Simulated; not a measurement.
# Charge state 0 of F_i (9-fold void) in CsAlF4 (P-62m)

One charge state (0) of a self-interstitial in CsAlF4 (P-62m), run in a cell of 72 host atoms with 1 F put in.

Calculated with an electronic-structure code; plane-wave PAW DFT, PBEsol and LDA; relaxation and single points of a defect supercell.

### 1. The starting structure

The cell holds 73 atoms: 12 Cs, 12 Al and 49 F. Its edges and angles: a = 9.436 Å, b = 9.436 Å, c = 14.886 Å, α = 90.0°, β = 90.0°, γ = 120.0°. It derives from CsAlF4 (space group P-62m). Nearest the centre at fractional (0.667, 0.333, 0.625): F73 at 0.00 Å, F50 at 2.76 Å, F68 at 2.76 Å, F45 at 2.76 Å, F63 at 2.76 Å, F49 at 2.76 Å, F67 at 2.76 Å, Cs39 at 2.80 Å.

As a file:

```xyz
73
Lattice="9.4361 0.0000 0.0000 -4.7181 8.1719 0.0000 0.0000 0.0000 14.8865" Properties=species:S:1:pos:R:3 pbc="T T T"
Cs   -2.6842    4.6491    1.8608
Cs    2.0339    3.5228    1.8608
Cs    5.3684    0.0000    1.8608
Al    2.0652    0.0000    0.0000
Al    3.6855    6.3834    0.0000
Al   -1.0326    1.7885    0.0000
F     1.9888    0.0000    1.8608
F    -0.9944    1.7223    1.8608
F     3.2569    1.2954    0.0000
F    -3.9817    6.8965    0.0000
F     7.9634    0.0000    0.0000
F    -0.5066    3.4682    0.0000
F     4.2114    4.7037    0.0000
F     6.6859    2.1728    0.0000
F     3.7237    6.4496    1.8608
F     1.9678    5.9991    0.0000
F    -1.4612    6.8765    0.0000
F     0.7364    1.2754    0.0000
Cs   -2.6842    4.6491    5.5824
Cs    2.0339    3.5228    5.5824
Cs    5.3684    0.0000    5.5824
Al    2.0652    0.0000    3.7216
Al    3.6855    6.3834    3.7216
Al   -1.0326    1.7885    3.7216
F     1.9888    0.0000    5.5824
F    -0.9944    1.7223    5.5824
F     3.2569    1.2954    3.7216
F    -3.9817    6.8965    3.7216
F     7.9634    0.0000    3.7216
F    -0.5066    3.4682    3.7216
F     4.2114    4.7037    3.7216
F     6.6859    2.1728    3.7216
F     3.7237    6.4496    5.5824
F     1.9678    5.9991    3.7216
F    -1.4612    6.8765    3.7216
F     0.7364    1.2754    3.7216
Cs   -2.6842    4.6491    9.3040
Cs    2.0339    3.5228    9.3040
Cs    5.3684    0.0000    9.3040
Al    2.0652    0.0000    7.4432
Al    3.6855    6.3834    7.4432
Al   -1.0326    1.7885    7.4432
F     1.9888    0.0000    9.3040
F    -0.9944    1.7223    9.3040
F     3.2569    1.2954    7.4432
F    -3.9817    6.8965    7.4432
F     7.9634    0.0000    7.4432
F    -0.5066    3.4682    7.4432
F     4.2114    4.7037    7.4432
F     6.6859    2.1728    7.4432
F     3.7237    6.4496    9.3040
F     1.9678    5.9991    7.4432
F    -1.4612    6.8765    7.4432
F     0.7364    1.2754    7.4432
Cs   -2.6842    4.6491   13.0257
Cs    2.0339    3.5228   13.0257
Cs    5.3684    0.0000   13.0257
Al    2.0652    0.0000   11.1649
Al    3.6855    6.3834   11.1649
Al   -1.0326    1.7885   11.1649
F     1.9888    0.0000   13.0257
F    -0.9944    1.7223   13.0257
F     3.2569    1.2954   11.1649
F    -3.9817    6.8965   11.1649
F     7.9634    0.0000   11.1649
F    -0.5066    3.4682   11.1649
F     4.2114    4.7037   11.1649
F     6.6859    2.1728   11.1649
F     3.7237    6.4496   13.0257
F     1.9678    5.9991   11.1649
F    -1.4612    6.8765   11.1649
F     0.7364    1.2754   11.1649
F     4.7181    2.7240    9.3040
```

Screening for the image-charge correction: ε∞ = (2.16, 2.16, 2.23), ε0 = (6.67, 6.67, 8.00), computed on the host (DFPT, PBEsol).

The cell's shortest repeat is 9.4 Å.

The run is spin-polarised, with the moment locked to 1 μB.

### 2. Relaxation, PBEsol

The atoms start from small random displacements, which break the site symmetry. Forces are taken at one point at (¼, ¼, ¼). The electron count is odd, so at least one spin is unpaired; this run locks the moment at 1 μB.

q0_M1.relax/input.yaml

```yaml
crystal:
  lattice:
    - [9.43611706, 3.0e-08, 0.0]
    - [-4.71805856, 8.17191707, 0.0]
    - [0.0, 0.0, 3.72161862]
  atoms:
    - { symbol: Cs, position: [0.0, 0.56891567, 0.5] }
    - { symbol: Cs, position: [0.43108433, 0.43108433, 0.5] }
    - { symbol: Cs, position: [0.56891567, 0.0, 0.5] }
    - { symbol: Al, position: [0.21885708, 0.0, 0.0] }
    - { symbol: Al, position: [0.78114292, 0.78114292, 0.0] }
    - { symbol: Al, position: [0.0, 0.21885708, 0.0] }
    - { symbol: F, position: [0.21076348, 0.0, 0.5] }
    - { symbol: F, position: [0.0, 0.21076348, 0.5] }
    - { symbol: F, position: [0.42440629, 0.15851452, 0.0] }
    - { symbol: F, position: [0.0, 0.84392516, 0.0] }
    - { symbol: F, position: [0.84392516, 0.0, 0.0] }
    - { symbol: F, position: [0.15851452, 0.42440629, 0.0] }
    - { symbol: F, position: [0.73410823, 0.57559371, 0.0] }
    - { symbol: F, position: [0.84148548, 0.26589177, 0.0] }
    - { symbol: F, position: [0.78923652, 0.78923652, 0.5] }
    - { symbol: F, position: [0.57559371, 0.73410823, 0.0] }
    - { symbol: F, position: [0.26589177, 0.84148548, 0.0] }
    - { symbol: F, position: [0.15607484, 0.15607484, 0.0] }
  supercell: [1, 1, 4]
  defects:
    - { interstitial: { symbol: F, position: [0.666667, 0.333333, 0.625] } }
basis:
  ecutwfc: 420
  xc_grid: 2
hamiltonian:
  xc: pbesol
kpoints:
  mp_grid: { grid: [1, 1, 1], shift: [0.25, 0.25, 0.25] }
magnetization:
  spin_polarized: true
  initial_magnetization: 1
  spin_locking: { lock_magnetization: hard }
scf:
  occupations: { method: fixed }
  max_iter: 100
output:
  forces: true
  charged_corrections: { epsilon: [2.16, 2.16, 2.23], static_epsilon: [6.67, 6.67, 8.0] }
relax:
  f_tol: 0.02
  max_steps: 80
  random_displacement: { seed: 212 }
checkpoint:
  write: "../q0_M1.relax.run"
  compress: false
  write_wavefunctions: true
  write_every: 100000
```

Run with:

```bash
$ dft run input.yaml --threads 4 --pin off --max-ram 6594MiB --backend cpu --events-out ev --progress --plain --runs-dir out
```

Numbers of over 12 decimals in the logs are rounded to 6 here.

What it wrote:

```text
[... repeated set-up lines and file paths are left out, and long positions are rounded to six places ...]
Engine: dft, aarch64-unknown-linux-gnu
Pseudopotentials: kind: paw
Pseudopotential: Cs, paw, valence charge 9, recommended cutoff 420 eV (normal), Cs.paw
Pseudopotential: Al, paw, valence charge 3, recommended cutoff 420 eV (normal), Al.paw
Pseudopotential: F, paw, valence charge 7, recommended cutoff 420 eV (normal), F.paw
Functional definition: PBEsol
  exchange = pbesol_x
  correlation = pbesol_c
Crystal: 73 atoms, lattice volume = 1147.913 Å³
Basis set: ecut = 420 eV, 22453 PW (Γ), exchange–correlation on 128×128×200 points (8 copies of the dense FFT grid, shifted against one another)
Bands: 317, of which v1, the nominal top of the filled ones, is band 244 counted from 1 (243 counted from 0)
Symmetry: 1 space group operations
k-points: 1
Non-local potential: Cs, projectors of the file, l = 0: 3, l = 1: 2, l = 2: 2, l = 3: 2
Non-local potential: Al, projectors of the file, l = 0: 2, l = 1: 2, l = 2: 1
Non-local potential: F, projectors of the file, l = 0: 2, l = 1: 2, l = 2: 1
PAW form: soft (Blöchl's): semilocal exchange-correlation on the pseudo side does not see the compensation charge
PAW frozen core: Cs, regenerated for the run's functional, and the local potential with it (the file was generated under x = pbe(κ = 0.804, μ = 0.219515), c = pbe(β = 0.066725))
PAW frozen core: Al, regenerated for the run's functional, and the local potential with it (the file was generated under x = pbe(κ = 0.804, μ = 0.219515), c = pbe(β = 0.066725))
PAW frozen core: F, regenerated for the run's functional, and the local potential with it (the file was generated under x = pbe(κ = 0.804, μ = 0.219515), c = pbe(β = 0.066725))
PAW one-centre angular grid: Cs, 194 points (default); XC on 64 Gauss nodes
PAW one-centre angular grid: Al, 110 points (default); XC on 64 Gauss nodes
PAW one-centre angular grid: F, 110 points (default); XC on 64 Gauss nodes
Initial density: superposition of atomic densities (chi_scale 0.1, normalization cell, long waves kept (reshape's long-wave potential 0.79 eV rms))
Starting moments: Σ|m| = 1 μB on 73 of 73 sites
Initial wavefunctions: pseudopotential atomic-orbital guess
Functional: x = pbesol(κ = 0.804, μ = 0.123457), c = pbesol(β = 0.046)
SCF iter   1: F=—  HF=-112701.683070 eV  |F-HF|=—  |Δ(HF+E_count)|=         —  Δρ=3.80e-2 (↑3.47e-2 ↓3.80e-2)  dr2=1.46e2  dr2_m=3.59e-1  M=1.000 μB ∫|m|=1.063 μB  β_m=0.30  ethr=3.10e-3  ⟨swp⟩=6.0  Hψ=2052  notcnv=0  defer=138
preconditioner: auto → Resta (q_TF=auto, 2.365 Å⁻¹)  ε∞=3.9  [insulator: Δε(μ)=0.188 eV  Ē_g=13.940 eV  n_scr=262 (ndim 8)  ℏωp=23.6 eV  f_vac=0.047  ε∞_Penn≈3.9]
spin=Collinear: Resta preconditioning applied to the charge; magnetization (m = ρ↑ − ρ↓) channel mixes plain (no charge-response kernel on spin).
SCF iter   2: F=—  HF=-112675.683298 eV  |F-HF|=—  |Δ(HF+E_count)|=    2.60e1  Δρ=2.16e-2 (↑1.73e-2 ↓2.16e-2)  dr2=6.59e1  dr2_m=3.90e-1  M=1.000 μB ∫|m|=1.075 μB  β_m=0.49  ethr=3.10e-3  ⟨swp⟩=2.0  Hψ=1063  notcnv=0  defer=138
SCF iter   3: F=—  HF=-112657.502604 eV  |F-HF|=—  |Δ(HF+E_count)|=    1.82e1  Δρ=3.17e-2 (↑1.26e-2 ↓3.17e-2)  dr2=2.39e1  dr2_m=1.97e0  M=1.000 μB ∫|m|=1.185 μB  β_m=0.49  ethr=3.10e-3  ⟨swp⟩=3.0  Hψ=1160  notcnv=0  defer=139
SCF iter   4: F=—  HF=-112651.736514 eV  |F-HF|=—  |Δ(HF+E_count)|=    5.77e0  Δρ=2.50e-2 (↑9.90e-3 ↓2.50e-2)  dr2=1.50e1  dr2_m=1.03e0  M=1.000 μB ∫|m|=1.180 μB  β_m=0.44  ethr=3.10e-3  ⟨swp⟩=3.0  Hψ=1150  notcnv=0  defer=138
SCF iter   5: F=—  HF=-112650.221178 eV  |F-HF|=—  |Δ(HF+E_count)|=    1.52e0  Δρ=1.91e-2 (↑4.24e-3 ↓1.91e-2)  dr2=5.22e0  dr2_m=9.82e-1  M=1.000 μB ∫|m|=1.163 μB  β_m=0.44  ethr=3.09e-3  ⟨swp⟩=3.0  Hψ=1039  notcnv=0  defer=140
SCF iter   6: F=—  HF=-112649.406079 eV  |F-HF|=—  |Δ(HF+E_count)|=   8.15e-1  Δρ=1.25e-2 (↑2.75e-3 ↓1.25e-2)  dr2=2.26e0  dr2_m=4.51e-1  M=1.000 μB ∫|m|=1.146 μB  β_m=0.72  ethr=1.07e-3  ⟨swp⟩=4.0  Hψ=867  notcnv=0  defer=143
SCF iter   7: F=—  HF=-112649.032648 eV  |F-HF|=—  |Δ(HF+E_count)|=   3.73e-1  Δρ=2.79e-3 (↑1.26e-3 ↓2.79e-3)  dr2=1.66e-1  dr2_m=1.75e-2  M=1.000 μB ∫|m|=1.104 μB  β_m=0.76  ethr=4.64e-4  ⟨swp⟩=5.5  Hψ=900  notcnv=0  defer=143
SCF iter   8: F=—  HF=-112649.009777 eV  |F-HF|=—  |Δ(HF+E_count)|=   2.29e-2  Δρ=2.26e-3 (↑1.04e-3 ↓2.26e-3)  dr2=4.87e-2  dr2_m=1.63e-2  M=1.000 μB ∫|m|=1.084 μB  β_m=0.88  ethr=3.41e-5  ⟨swp⟩=5.5  Hψ=1121  notcnv=0  defer=143
SCF iter   9: F=—  HF=-112649.012837 eV  |F-HF|=—  |Δ(HF+E_count)|=   3.06e-3  Δρ=2.63e-3 (↑8.07e-4 ↓2.63e-3)  dr2=8.00e-2  dr2_m=1.31e-2  M=1.000 μB ∫|m|=1.081 μB  β_m=0.73  ethr=1.00e-5  ⟨swp⟩=5.5  Hψ=991  notcnv=0  defer=143
SCF iter  10: F=—  HF=-112649.008999 eV  |F-HF|=—  |Δ(HF+E_count)|=   3.84e-3  Δρ=2.24e-3 (↑4.73e-4 ↓2.24e-3)  dr2=4.36e-2  dr2_m=1.23e-2  M=1.000 μB ∫|m|=1.087 μB  β_m=0.55  ethr=1.00e-5  ⟨swp⟩=4.0  Hψ=945  notcnv=0  defer=143
SCF iter  11: F=—  HF=-112649.005015 eV  |F-HF|=—  |Δ(HF+E_count)|=   3.98e-3  Δρ=1.13e-3 (↑2.11e-4 ↓1.13e-3)  dr2=1.18e-2  dr2_m=3.52e-3  M=1.000 μB ∫|m|=1.084 μB  β_m=0.69  ethr=8.96e-6  ⟨swp⟩=3.0  Hψ=921  notcnv=0  defer=143
SCF iter  12: F=—  HF=-112649.004670 eV  |F-HF|=—  |Δ(HF+E_count)|=   3.45e-4  Δρ=9.56e-4 (↑1.10e-4 ↓9.56e-4)  dr2=1.11e-2  dr2_m=2.21e-3  M=1.000 μB ∫|m|=1.080 μB  β_m=0.55  ethr=2.43e-6  ⟨swp⟩=4.0  Hψ=774  notcnv=0  defer=143
SCF iter  13: F=—  HF=-112649.004294 eV  |F-HF|=—  |Δ(HF+E_count)|=   3.76e-4  Δρ=2.31e-4 (↑7.13e-5 ↓2.31e-4)  dr2=7.32e-4  dr2_m=1.05e-4  M=1.000 μB ∫|m|=1.082 μB  β_m=0.51  ethr=2.27e-6  ⟨swp⟩=2.0  Hψ=895  notcnv=0  defer=143
SCF iter  14: F=—  HF=-112649.004523 eV  |F-HF|=—  |Δ(HF+E_count)|=   2.29e-4  Δρ=1.38e-4 (↑3.33e-5 ↓1.38e-4)  dr2=1.58e-4  dr2_m=4.88e-5  M=1.000 μB ∫|m|=1.081 μB  β_m=0.49  ethr=1.50e-7  ⟨swp⟩=2.0  Hψ=1060  notcnv=0  defer=143
SCF iter  15: F=—  HF=-112649.004533 eV  |F-HF|=—  |Δ(HF+E_count)|=   1.01e-5  Δρ=1.50e-4 (↑1.90e-5 ↓1.50e-4)  dr2=2.02e-4  dr2_m=5.72e-5  M=1.000 μB ∫|m|=1.081 μB  β_m=0.60  ethr=3.24e-8  ⟨swp⟩=2.0  Hψ=926  notcnv=0  defer=143
SCF iter  16: F=—  HF=-112649.004535 eV  |F-HF|=—  |Δ(HF+E_count)|=   2.74e-6  Δρ=8.71e-5 (↑2.23e-5 ↓8.71e-5)  dr2=6.24e-5  dr2_m=1.73e-5  M=1.000 μB ∫|m|=1.081 μB  β_m=0.51  ethr=3.24e-8  ⟨swp⟩=2.0  Hψ=953  notcnv=0  defer=143
SCF iter  17: F=—  HF=-112649.004530 eV  |F-HF|=—  |Δ(HF+E_count)|=   5.03e-6  Δρ=3.14e-5 (↑8.53e-6 ↓3.14e-5)  dr2=7.12e-6  dr2_m=2.74e-6  M=1.000 μB ∫|m|=1.081 μB  β_m=0.60  ethr=2.05e-9  ⟨swp⟩=2.0  Hψ=2005  notcnv=0
[...]
relax step   2: F+E_penalty+E_count = -112649.93390038 eV  Δ(F+E_penalty+E_count) = -9.294e-1 eV  max|allowed force component| = 1.218e0 eV/Å  Δτ_max = 0.1986 Å  (10 SCF iters, dr2 threshold 1.00e-4 eV, accepted)
relax step   3: F+E_penalty+E_count = -112650.55562200 eV  Δ(F+E_penalty+E_count) = -6.217e-1 eV  max|allowed force component| = 2.259e-1 eV/Å  Δτ_max = 0.1228 Å  (12 SCF iters, dr2 threshold 9.27e-5 eV, accepted)
relax step   4: F+E_penalty+E_count = -112650.58289030 eV  Δ(F+E_penalty+E_count) = -2.727e-2 eV  max|allowed force component| = 2.015e-1 eV/Å  Δτ_max = 0.2000 Å  (13 SCF iters, dr2 threshold 3.19e-6 eV, accepted)
relax step   5: F+E_penalty+E_count = -112650.59301135 eV  Δ(F+E_penalty+E_count) = -1.012e-2 eV  max|allowed force component| = 2.118e-1 eV/Å  Δτ_max = 0.0786 Å  (10 SCF iters, dr2 threshold 2.54e-6 eV, accepted)
relax step   6: F+E_penalty+E_count = -112650.61991739 eV  Δ(F+E_penalty+E_count) = -2.691e-2 eV  max|allowed force component| = 2.583e-1 eV/Å  Δτ_max = 0.1957 Å  (9 SCF iters, dr2 threshold 3.57e-5 eV, accepted)
relax step   7: F+E_penalty+E_count = -112650.67375431 eV  Δ(F+E_penalty+E_count) = -5.384e-2 eV  max|allowed force component| = 3.920e-1 eV/Å  Δτ_max = 0.1951 Å  (9 SCF iters, dr2 threshold 6.67e-5 eV, accepted)
relax step   8: F+E_penalty+E_count = -112650.73976927 eV  Δ(F+E_penalty+E_count) = -6.601e-2 eV  max|allowed force component| = 4.486e-1 eV/Å  Δτ_max = 0.1949 Å  (7 SCF iters, dr2 threshold 1.00e-4 eV, accepted)
relax step   9: F+E_penalty+E_count = -112650.77190918 eV  Δ(F+E_penalty+E_count) = -3.214e-2 eV  max|allowed force component| = 4.562e-1 eV/Å  Δτ_max = 0.1954 Å  (7 SCF iters, dr2 threshold 1.00e-4 eV, accepted)
relax step  10: F+E_penalty+E_count = -112650.79960332 eV  Δ(F+E_penalty+E_count) = -2.769e-2 eV  max|allowed force component| = 1.428e-1 eV/Å  Δτ_max = 0.2000 Å  (6 SCF iters, dr2 threshold 1.00e-4 eV, accepted)
relax step  11: F+E_penalty+E_count = -112650.80497850 eV  Δ(F+E_penalty+E_count) = -5.375e-3 eV  max|allowed force component| = 6.935e-2 eV/Å  Δτ_max = 0.0336 Å  (7 SCF iters, dr2 threshold 2.00e-6 eV, accepted)
relax step  12: F+E_penalty+E_count = -112650.80105469 eV  Δ(F+E_penalty+E_count) = +3.924e-3 eV  max|allowed force component| = 2.040e-1 eV/Å  Δτ_max = 0.0684 Å  (8 SCF iters, dr2 threshold 4.71e-7 eV, rejected (line search))
relax step  13: F+E_penalty+E_count = -112650.80854608 eV  Δ(F+E_penalty+E_count) = -3.568e-3 eV  max|allowed force component| = 3.602e-2 eV/Å  Δτ_max = 0.0271 Å  (9 SCF iters, accepted)
relax step  14: F+E_penalty+E_count = -112650.80871396 eV  Δ(F+E_penalty+E_count) = -1.679e-4 eV  max|allowed force component| = 6.177e-2 eV/Å  Δτ_max = 0.0231 Å  (8 SCF iters, accepted)
relax step  15: F+E_penalty+E_count = -112650.80961826 eV  Δ(F+E_penalty+E_count) = -9.043e-4 eV  max|allowed force component| = 1.349e-2 eV/Å  Δτ_max = 0.0177 Å  (6 SCF iters, dr2 threshold 1.03e-6 eV, accepted)
iter 1 solved again at ethr=8.71e-11 eV; its pass at ethr=3.10e-3 eV (dr2=4.24e-7 eV) is discarded
SCF iter   1: F=—  HF=-112650.809618 eV  |F-HF|=—  |Δ(HF+E_count)|=         —  Δρ=3.30e-6 (↑2.79e-6 ↓3.30e-6)  dr2=4.24e-7  dr2_m=1.35e-8  M=1.000 μB ∫|m|=1.090 μB  β_m=0.30  ethr=8.71e-11  ⟨swp⟩=1.0  Hψ=1438  notcnv=0  defer=130
SCF iter   2: F=—  HF=-112650.809618 eV  |F-HF|=—  |Δ(HF+E_count)|=   1.31e-7  Δρ=2.39e-6 (↑2.04e-6 ↓2.39e-6)  dr2=2.64e-7  dr2_m=7.07e-9  M=1.000 μB ∫|m|=1.090 μB  β_m=0.65  ethr=8.71e-11  ⟨swp⟩=1.0  Hψ=504  notcnv=0  defer=130
SCF iter   3: F=-112650.809618 eV  HF=-112650.809618 eV  |F-HF|=2.81e-9  |Δ(HF+E_count)|=   2.91e-7  Δρ=1.37e-6 (↑8.40e-7 ↓1.37e-6)  dr2=4.42e-8  dr2_m=2.09e-9  M=1.000 μB ∫|m|=1.090 μB  ethr=2.05e-11  ⟨swp⟩=2.0  Hψ=1562  notcnv=0
SCF 16 converged in 3 iterations: F = -112650.809618 eV  dr2 = 4.42e-8
relax step  16: F+E_penalty+E_count = -112650.80961836 eV  Δ(F+E_penalty+E_count) = -9.895e-8 eV  max|allowed force component| = 1.345e-2 eV/Å  Δτ_max = 0.0000 Å  (3 SCF iters, accepted)
NSCF: frozen V_eff on 1 k-points
the band table was solved once a step of the walk had ended and its energy, with any forces and stress, was formed, with the checks that follow a solve (2849 applications of the Hamiltonian). They found nothing against the state; [...]
SCF converged after 3 iterations
Magnetization: 1.0000 μB (244.0000 up, 243.0000 down)
Absolute magnetization: 1.0915 μB (∫|ρ↑−ρ↓|, with the PAW one-centre terms)
Spin contamination: 0.0021 ħ² per cell (⟨S²⟩ above its minimum at these occupations)
Per-site moments (μB) at R_I (Å): [(1.634808396477369e-6, 1.274001), (3.5926355757380834e-6, 1.271952), (5.767082175947027e-7, 1.277901), [... 70 left out ...]
Free energy (F): -112650.809618 eV
Harris-Foulkes:  -112650.809618 eV  (|F-HF|=2.81e-9)
Internal energy: -112650.809618 eV  (E = F + TS)
E sigma→0 (E₀):  -112650.809618 eV
Fermi energy:    1.904308 (↑ 1.797362, ↓ 1.904308) eV
--- Per-component energies (eV) ---
  E_band       = -2367.197388
  E_kinetic    = 12190.401515
  E_local      = -39147.954026  (includes V_loc(G=0)·N_el)
  E_nonlocal   = 4099.767523
  E_hartree    = 15454.289678
  E_xc         = -6430.230556
  E_vxc        = -6875.757868  (∫ρ·V_xc dr)
  E_paw        = -74758.934034  (= ΣΔE_a)
  E_vpaw       = -3542.334662  (= ΣTr[D̂ρ^β])
  E_aug_tail   = 0.101250  (compensation charges beyond the density's cutoff)
  E_ewald      = -24062.290247
  E_core_change = 4.039278  (= ΣΔE_core)
  E_smearing   = -0.000000  (= −TS)
  E_closure    = 0.000000  (closes the sum)
  Σ components = -112650.809618   (vs F -112650.809618, Δ=0.00e0)
--- Forces (eV/Å), atoms counted from 1 ---
  atom   1  Cs     0.00204730     0.00154359    -0.00314186
  atom   2  Cs     0.00039516     0.00194205    -0.00248603
  [... 34 atoms left out ...]
  atom  37  Cs     0.00185300     0.00789761    -0.00460567
  atom  38  Cs    -0.00086324     0.00482181    -0.00244945
  atom  39  Cs     0.00047729    -0.00654029    -0.00535438
  [... 5 atoms left out ...]
  atom  45  F     -0.00021882     0.00174030    -0.00093063
  [... 3 atoms left out ...]
  atom  49  F      0.00079882    -0.00169688     0.00007242
  atom  50  F      0.00109333    -0.00271939     0.00334553
  [... 12 atoms left out ...]
  atom  63  F     -0.00143817    -0.00315687     0.00105381
  [... 3 atoms left out ...]
  atom  67  F      0.00075555    -0.00233939    -0.00113652
  atom  68  F      0.00243951    -0.00096581     0.00091064
  [... 4 atoms left out ...]
  atom  73  F     -0.00194396     0.00153339    -0.00225832
  max |Σ_I F_I| component: 1.66e-4 eV/Å
--- Band table (eV) ---
  k-point 0 ↑: bands = ["-19.9962", "-19.8635", "-19.7620", "-19.6491", [... 309 left out ...] "14.1952", "14.2409", "14.2724", "14.3019"]
  k-point 0 ↓: bands = ["-19.9796", "-19.8614", "-19.7583", "-19.6465", [... 309 left out ...] "14.1988", "14.2438", "14.2741", "14.3060"]
--- Relaxed structure (16 steps of the walk, 15 accepted, 0 SCFs on fresh bases) ---
  F+E_penalty+E_count = -112650.80961836 eV   max|allowed force component| = 1.345e-2 eV/Å
  atoms:
    - { symbol: Cs, position: [-0.000223, 0.569502, 0.125094] }
    - { symbol: Cs, position: [0.432122, 0.432615, 0.124996] }
    [... 34 atoms left out ...]
    - { symbol: Cs, position: [0.023444, 0.581979, 0.621941] }
    - { symbol: Cs, position: [0.462776, 0.412339, 0.625665] }
    - { symbol: Cs, position: [0.540072, -0.046276, 0.622710] }
    [... 5 atoms left out ...]
    - { symbol: F, position: [0.423467, 0.157124, 0.496168] }
    [... 3 atoms left out ...]
    - { symbol: F, position: [0.738308, 0.577212, 0.497098] }
    - { symbol: F, position: [0.843962, 0.267847, 0.489790] }
    [... 12 atoms left out ...]
    - { symbol: F, position: [0.420685, 0.153268, 0.756308] }
    [... 3 atoms left out ...]
    - { symbol: F, position: [0.736133, 0.578428, 0.754938] }
    - { symbol: F, position: [0.838470, 0.266700, 0.764323] }
    [... 4 atoms left out ...]
    - { symbol: F, position: [0.726827, 0.292360, 0.660083] }
```

Run time: 9.4 min. Hardware: 4 threads of Arm Neoverse V2, shared host; peak memory 3.8 GiB; 37 min of CPU time.

Relaxation path:

| step | energy less that of the first step (eV) | largest force component (eV/Å) |
| --- | --- | --- |
| 1 | 0.0000 | 1.7470 |
| 2 | -0.9294 | 1.2177 |
| 3 | -1.5511 | 0.2259 |
| 4 | -1.5784 | 0.2015 |
| 5 | -1.5885 | 0.2118 |
| 6 | -1.6154 | 0.2583 |
| 7 | -1.6692 | 0.3920 |
| 8 | -1.7352 | 0.4486 |
| 9 | -1.7674 | 0.4562 |
| 10 | -1.7951 | 0.1428 |
| 11 | -1.8004 | 0.0694 |
| 12 | -1.7965 | 0.2040 |
| 13 | -1.8040 | 0.0360 |
| 14 | -1.8042 | 0.0618 |
| 15 | -1.8051 | 0.0135 |
| 16 | -1.8051 | 0.0134 |

Relaxation step 12 was tried and not accepted.

The atoms that moved most (Å, from the sites as typed, ahead of the random displacement, the mean shift of all atoms taken out):

| atom | dx | dy | dz | length |
| --- | --- | --- | --- | --- |
| F73 | 0.757 | -0.330 | 0.520 | 0.976 |
| Cs38 | 0.384 | -0.148 | 0.007 | 0.412 |
| Cs39 | -0.058 | -0.373 | -0.037 | 0.380 |
| F68 | -0.036 | 0.011 | 0.211 | 0.214 |
| Cs37 | 0.156 | 0.111 | -0.048 | 0.198 |
| F50 | 0.010 | 0.021 | -0.155 | 0.156 |
| F44 | -0.128 | 0.045 | 0.007 | 0.136 |
| F61 | -0.109 | -0.014 | 0.002 | 0.110 |

The largest force component ends at 0.0134 eV/Å, within the tolerance of 0.02 eV/Å. The energy fell by 1.81 eV, counted from the randomly displaced start.

Neighbours of F73 at the end:

| atom | distance (Å) |
| --- | --- |
| F68 | 1.957 |
| F50 | 2.821 |
| Cs37 | 2.824 |
| Cs39 | 2.827 |
| F63 | 2.886 |
| F44 | 2.952 |
| F67 | 3.009 |
| Cs38 | 3.252 |
| Al60 | 3.291 |

Among the atoms that came to bonding distance: F68–F73 1.96 Å (from 2.76).

(Part 1 of 2 ends here.)

[Logs are printed without paths, hosts, clocks, repeated set-up lines and the standing remarks that a program may print on its own settings, such as how far it seeks lower states.]

[Hosts, paths, dates, database ids (printed as entryN), source tags and the programs' standing remarks are cut or masked in the printed files.]

[A defect's name tells the site on which it was built; relaxed atoms can leave that site.]

[For some hosts the program warned that the k-mesh of the response run may be too coarse for force constants and the static dielectric constant; such warnings are not shown here.]
